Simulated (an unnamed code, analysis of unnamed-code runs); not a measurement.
# The antisite Na_Mo in Na2MoO4 (Fd-3m) at charge −5, part 2 of 2

Aim: the structure, spin and electronic states of Na_Mo in Na2MoO4 (Fd-3m) with charge −5. The model is a cell of 56 host atoms with 1 Mo taken out and 1 Na put in.

unnamed code; plane-wave PAW DFT, PBEsol; relaxation and single points of a defect supercell at fixed charge in a uniform background.

So far: The starting structure; Relaxation, PBEsol.

### Step 3. Levels and charges at this geometry

Level of this step: plane-wave PAW DFT, PBEsol; single point of a charged defect supercell on the structure relaxed with PBEsol; PAW set soft_1 (unnamed code).

This run also reports how far each state near the gap is spread.

The input, qm5.point/input.yaml:

```yaml
crystal:
  checkpoint: "../qm5.relax_smeared.run"
  host: checkpoint
total_charge: -5
basis:
  ecutwfc: 420
  xc_grid: 2
hamiltonian:
  xc: pbesol
  pseudopotentials: { kind: paw, paw: { folder: soft_1 }, xc_functional: pbe }
kpoints:
  mp_grid: { grid: [1, 1, 1] }
scf:
  occupations: { method: fermi_dirac, width: 0.01 }
  max_iter: 60
output:
  forces: true
  eigenvalues: true
  charged_corrections:
    epsilon: 2.94
    static_epsilon: 6.43
    defect_position: [0.5, 0.5, 0.5]
  eigenstates: { localisation: true }
  populations: true
  band_densities: [{ bands: [v1, v1] }, { bands: [c1, c1] }]
  write_density: true
  write_potential: true
  volumetric_format: npy
  elf: true
checkpoint:
  read: "../qm5.relax_smeared.run"
  write: "../qm5.point.run"
  compress: false
  write_wavefunctions: false
  write_every: 100000
```

Started as:

```bash
$ dft run input.yaml --threads 4 --pin off --max-ram 7536MiB --backend cpu --events-out ev --progress --plain --runs-dir out
```

Numbers of over 12 decimals in the logs are rounded to 6 here.

Log:

```text
[...]
crystal.checkpoint: the structure is that of <dir>, a `relax` run, at its step 6: its result, under pbesol at a charge of -5 e; 56 atoms read, 0 with a starting moment; crystal.structure_sha256 for this input is
[...]
Crystal: 56 atoms, lattice volume = 750.087 Å³
Basis set: ecut = 420 eV, 14771 PW (Γ), exchange–correlation on 128×128×128 points (8 copies of the dense FFT grid, shifted against one another)
Bands: 280, of which v1, the nominal top of the filled ones, is band 224 counted from 1 (223 counted from 0)
Symmetry: 1 space group operations
[...]
k-points: 1
[...]
Stability of the state it starts from, as read at its close in the unpolarized treatment: not read negative (Ritz values of 1 − χ₀K, real part plus size of imaginary part, from 1.1 to 1.2, by its mixing steps under no symmetry)
[...]
SCF iter   1: F=—  HF=-77308.940651 eV  |F-HF|=—  |Δ(HF+E_count)|=         —  Δρ=2.73e-6  dr2=5.79e-8  ethr=4.09e-11  ⟨swp⟩=3.0  Hψ=449  notcnv=0
[...]
SCF iter   2: F=-77308.940651 eV  HF=-77308.940651 eV  |F-HF|=1.98e-8  |Δ(HF+E_count)|=   1.03e-8  Δρ=2.11e-6  dr2=4.03e-8  ethr=1.29e-11  ⟨swp⟩=7.0  Hψ=1406  notcnv=0
SCF 1 converged in 2 iterations: F = -77308.940651 eV  dr2 = 4.03e-8
[...]
SCF converged after 2 iterations
Free energy (F): -77308.940651 eV
[...]
Internal energy: -77308.940651 eV  (E = F + TS)
E sigma→0 (E₀):  -77308.940651 eV
Fermi energy:    7.374979 eV
[...]
--- Forces (eV/Å), atoms counted from 1 ---
  atom   1  Na    -0.00036623    -0.00119743    -0.00128437
  atom   2  Na    -0.00083406     0.00022500     0.00044084
  atom   3  Na     0.00025537    -0.00072289     0.00040397
  [... 3 atoms left out ...]
  atom   7  Na     0.00069649    -0.00088096     0.00062516
  [... 5 atoms left out ...]
  atom  13  Na    -0.00053443    -0.00041313    -0.00053543
  atom  14  Na    -0.00094364     0.00038449     0.00052624
  [... 5 atoms left out ...]
  atom  20  Na     0.00014030    -0.00047935     0.00050986
  [... 9 atoms left out ...]
  atom  30  O     -0.00024042    -0.00005871     0.00010494
  [... 5 atoms left out ...]
  atom  36  O     -0.00014164    -0.00065432     0.00032859
  [... 2 atoms left out ...]
  atom  39  O     -0.00019112    -0.00001712     0.00038782
  [... 9 atoms left out ...]
  atom  49  O     -0.00016010    -0.00016879     0.00064008
  [... 7 atoms left out ...]
  max |Σ_I F_I| component: 1.58e-5 eV/Å
--- Charged-cell corrections in eV (Makov–Payne, q = -5.000 e, ε = 2.940 of the electrons, 6.430 with the ions) ---
[...]
E_corr1          = +19.118279  (monopole, q²α_M/2εL)
  F Makov-Payne    = n/a  (the rows are of the electrons' constant alone; dft place-levels tells what screens the charge)
[...]
--- Band table (eV) ---
[...]
--- Löwdin populations: 56 sites ---
  site symbol       q [e]
     0     Na      8.2844
     1     Na      8.3100
     2     Na      8.3100
  [... 3 atoms left out ...]
     6     Na      8.3100
  [... 5 atoms left out ...]
    12     Na      8.3100
    13     Na      8.3100
  [... 5 atoms left out ...]
    19     Na      8.3375
  [... 9 atoms left out ...]
    29      O      7.2388
  [... 5 atoms left out ...]
    35      O      7.2389
  [... 2 atoms left out ...]
    38      O      7.2388
  [... 9 atoms left out ...]
    48      O      7.2389
  [... 7 atoms left out ...]
  spilling = 0.005346 (of n_electrons = 448.000000)
--- Band densities, each state counted as filled ---
  window                                       electrons  max residual (eV)  cut levels
  bands: [v1, v1]                               2.000000             3.0e-9           1
  bands: [c1, c1]                               2.000000             2.4e-5           1
```

The job ended after 4.3 s (4 threads of Arm Neoverse V2, shared host; peak memory 0.88 GiB; 15 s of CPU time).

States next to the filling edge at the first k-point, on the run's own zero (eigenstates.tsv). The participation number counts the atoms that a state is spread over, of 56; bands count from 0.

```tsv
spin	band	energy (eV)	occupation	participation	largest share on	share
both	218	7.051	2.00	4.0	O49	0.35
both	219	7.051	2.00	5.5	O39	0.29
both	220	7.051	2.00	4.0	O30	0.41
both	221	7.071	2.00	4.3	O36	0.32
both	222	7.071	2.00	5.1	O36	0.26
both	223	7.071	2.00	4.2	O30	0.32
both	224	7.674	0.00	16.8	Mo17	0.10
both	225	7.674	0.00	16.8	Mo18	0.12
both	226	7.716	0.00	9.8	Mo23	0.20
both	227	7.716	0.00	10.3	Mo23	0.20
both	228	7.716	0.00	9.3	Mo21	0.19
```

Under PBEsol at the zone centre alone, the highest filled state is spread over 4 of 56 atoms, and the lowest empty one, 0.60 eV above it, is spread over 17 of 56 atoms.

Valence electrons by atom (Löwdin), nearest atoms first, with the excess over far atoms of the same element, which can also hold differences between inequivalent host sites (the log counts sites from 0):

```tsv
atom	distance from the centre (Å)	electrons	excess
Na20	0.01	8.338	0.053
O39	2.23	7.239	0.521
O30	2.23	7.239	0.521
O49	2.23	7.239	0.521
O36	2.24	7.239	0.521
Na7	3.68	8.310	0.026
Na14	3.68	8.310	0.026
Na3	3.68	8.310	0.026
```

Smooth density of the highest filled band in the ac plane at fractional y = 0.500, through the centre, with atoms of Mo and Na within 0.45 Å of it.

Values in units of 1e-3 Å⁻³, 13 rows by 16 columns, each cell a mean:
```
0.5 0.1 0.0 0.0 0.0 0.0 0.0 0.0 0.0 0.0 0.0 0.0 0.0 0.0 0.0 0.3
0.0 0.1 0.1 0.0 0.1 0.1 0.1 0.0 0.0 0.1 0.1 0.1 0.0 0.0 0.1 0.0
0.0 0.0 0.0 0.4 1.1 1.6 1.1 0.3 0.1 0.8 1.5 1.3 0.6 0.1 0.0 0.0
0.0 0.0 0.2 1.3 3.7 5.6 3.8 0.8 0.3 2.7 5.5 4.7 2.1 0.5 0.0 0.0
0.0 0.0 0.2 1.6 4.8 6.9 4.0 0.7 0.2 2.6 6.5 6.0 2.6 0.5 0.1 0.0
0.0 0.0 0.1 0.6 1.7 2.1 0.9 0.1 0.0 0.5 1.8 2.1 1.0 0.2 0.0 0.0
0.0 0.0 0.0 0.1 0.2 0.3 0.1 0.0 0.0 0.1 0.2 0.3 0.1 0.0 0.0 0.0
0.0 0.0 0.1 0.9 2.6 3.4 1.6 0.2 0.1 0.9 2.8 3.1 1.4 0.3 0.0 0.0
0.0 0.0 0.3 1.7 5.0 7.3 4.5 0.8 0.3 2.8 6.6 6.0 2.6 0.5 0.1 0.0
0.0 0.0 0.2 1.0 2.9 4.4 3.1 0.7 0.2 2.1 4.1 3.6 1.6 0.4 0.0 0.0
0.0 0.0 0.0 0.2 0.7 0.9 0.7 0.2 0.1 0.5 0.9 0.8 0.4 0.1 0.0 0.0
0.0 0.1 0.1 0.0 0.1 0.1 0.1 0.0 0.0 0.0 0.1 0.1 0.0 0.0 0.1 0.0
0.7 0.1 0.0 0.0 0.0 0.0 0.0 0.0 0.0 0.0 0.0 0.0 0.0 0.0 0.0 0.5
```
Columns run along a (9.1 Å), rows up along c (9.1 Å). Atoms in or near the plane, at fractional coordinates: Mo at (0.00, 0.00), Na at (0.50, 0.50).

Smooth density of the lowest empty band in the ac plane at fractional y = 0.500, through the centre, with atoms of Mo and Na within 0.45 Å of it.

Ten steps, logarithmic in the rise over the least value, from '0' (0.00 × 1e-2 Å⁻³) to '9' (9.50 × 1e-2 Å⁻³), each cell a mean:
```
9885200110000000111003788
9632000110000000011001348
7510000000000000000000036
4200000000000000000000013
0000000000000000000000000
0000000000000000000000000
1110000000000000000000011
1110000000000000000000011
0000000000000000000000000
0000000000000000000000000
0000000000000000000000000
0000000000000000000000000
0000000000000000000000000
0000000000000000000000000
0000000000000000000000000
1110000000000000000000011
1110000000000000000000011
0000000000000000000000000
0000000000000000000000000
2100000000000000000000001
6410000000000000000000025
9620000110000000010000138
9764100110000000111002568
8996200110000000111004899
```
Columns run along a (9.1 Å), rows up along c (9.1 Å). Atoms in or near the plane, at fractional coordinates: Mo at (0.00, 0.00), Na at (0.50, 0.50).

Electrostatic potential energy in the ac plane at fractional y = 0.500, through the centre, with atoms of Mo and Na within 0.45 Å of it. With pseudopotentials it is smooth inside the atoms' cores, unlike the true potential.

Values in eV, 13 rows by 16 columns, each cell a mean:
```
-37 -19   5   9   9   8   7   7   7   7   7   9   9   7  -8 -35
 -4   3   8  10   9   7   6   7   7   6   7   9  10   9   5  -2
  9   9  10  10  10   9   9   9   9   9   9  10  10  10  10   9
  9   9   9  10  11  12  12  12  12  12  12  12  11   9   9   9
  8   7   7   9  12  13  13  11  11  12  13  12  10   8   7   8
  7   7   7   9  12  12  10  -8 -14   6  12  12  10   8   7   7
  7   7   8  10  12  12   6 -31 -38  -4  11  12  10   8   7   7
  7   7   7   9  12  13  11   2  -2   9  12  12  10   7   6   7
  8   7   7  10  12  13  13  12  12  13  13  12  10   8   7   8
  9   9   9  10  11  11  11  11  11  11  11  11  10  10   9   9
  8   9  10  10  10   9   8   8   9   8   8   9  10  10   9   8
-14  -1   7  10   9   7   6   7   7   6   7   8  10   9   3 -10
-39 -25   4   9   9   8   7   7   7   7   8   9   9   7 -12 -38
```
Columns run along a (9.1 Å; values clipped at the 3rd and 97th percentile), rows up along c (9.1 Å). Atoms in or near the plane, at fractional coordinates: Mo at (0.00, 0.00), Na at (0.50, 0.50).

### Step 4. What came out

| Item | Value |
| --- | --- |
| charge | −5 |
| total moment | none, the run has no spin polarisation |
| energy gained in the first finished relaxation of this state as set up | 7.38 eV, from the randomly displaced start |
| largest displacement from the ideal sites | 0.46 Å |
| neighbours of Na20 | O 2.23, O 2.23, O 2.23, O 2.23, Na 3.69, Na 3.69, Na 3.69, Na 3.69, Na 3.69, Na 3.69, Na 3.69, Na 3.69, Na 3.69, Na 3.69 Å |
| move of Na20 off its site | 0.00 Å |
| highest filled state at the first k-point | spread over 4 of 56 atoms |
| lowest empty state at the first k-point | 0.60 eV above it, spread over 17 of 56 atoms |

At charge −5 the cell relaxes by 7.38 eV from its start (a figure that depends in part on that start) in its first finished relaxation; after the last one (PBEsol) atoms stand up to 0.46 Å from the ideal sites; at the first k-point the highest filled state is spread over 4 of 56 atoms and the lowest empty one lies 0.60 eV above it. The energy fell by 7.378 eV from the randomly displaced start; against the sites as typed, O36 ends farthest off, by 0.46 Å, once the mean shift is taken out. What this leaves open: sampling at the zone centre alone can move energies of charged and open-shell states by tenths of an eV or more in cells of this size; PBEsol makes the gap too small and tends to spread out bound carriers.

[Logs are printed without paths, hosts, clocks, repeated set-up lines and the standing remarks that a program may print on its own settings, such as how far it seeks lower states.]

[Hosts, paths, dates, database ids (printed as entryN), source tags and the programs' standing remarks are cut or masked in the printed files.]

[A defect's name tells the site on which it was built; relaxed atoms can leave that site.]

[For some hosts the program warned that the k-mesh of the response run may be too coarse for force constants and the static dielectric constant; such warnings are not shown here.]
